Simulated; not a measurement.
Some values are withheld and marked by numbers in brackets.

## Optical response of a layer of MnF2 (model structure)

The cell holds 3 atoms: 1 Mn and 2 F. Cell: a = 3.342 Å, b = 3.342 Å, c = 16.920 Å, α = 90.0°, β = 90.0°, γ = 60.0°. All Cl replaced by F in a single layer of MnCl2. Vacuum lies along c.

```
Mn F
1.0
     3.34196    0.00000    0.00000
     1.67098    2.89422    0.00000
     0.00000    0.00000   16.92000
Mn F
1 2
Direct
  0.66667 0.66667 0.50000
  0.00000 0.00000 0.55682
  0.33333 0.33333 0.44318
```

* method: DFT, PBE, plane-wave PAW, default files, scalar-relativistic, independent-particle optical response without local fields (and 2 further levels or steps)
* program: unnamed code
* settings of one run: response mesh 18×18×1, line width 0.15 eV, cutoff 420 eV, Gaussian occupations, smearing width 0.02 eV, geometry relaxed, collinear spin, starting moments 4 0 0 μB
* cost: 3 runs, 27 s in all on 4 threads of AMD EPYC 9R45, shared host (the runs of this entry)
* notes: Values taken over the cell’s volume include its vacuum. The program’s warnings: optics gap not shown off mesh and stability check not made. Excitons and phonon-assisted transitions are missing, and so are local fields; PBE gaps are as a rule too small, which pulls the onset down and the polarisability up. The magnetic state comes from one start and need not be the lowest.
* gap on the path: 2.32 eV
* static polarisability along x: 0.585 Å
* onset (0.5 % absorbance, or the direct gap if higher): [1]
* strongest absorbance peak: 8.27 eV
* peak absorbance: 7.96 %

Fill in the bracketed values.

[1] onset (0.5 % absorbance, or the direct gap if higher) (MnF2 (model structure)): 4.68 eV. The absorbance passes 0.5 % only at 4.68 eV, 2.36 eV above the least direct gap: the lowest transitions are weak or forbidden for this polarisation, or few states take part.

[Logs are printed without paths, hosts, clocks, repeated set-up lines and the standing remarks that a program may print on its own settings, such as how far it seeks lower states.]

[Hosts, paths, dates, database ids (printed as entryN), source tags and the programs' standing remarks are cut or masked in the printed files.]
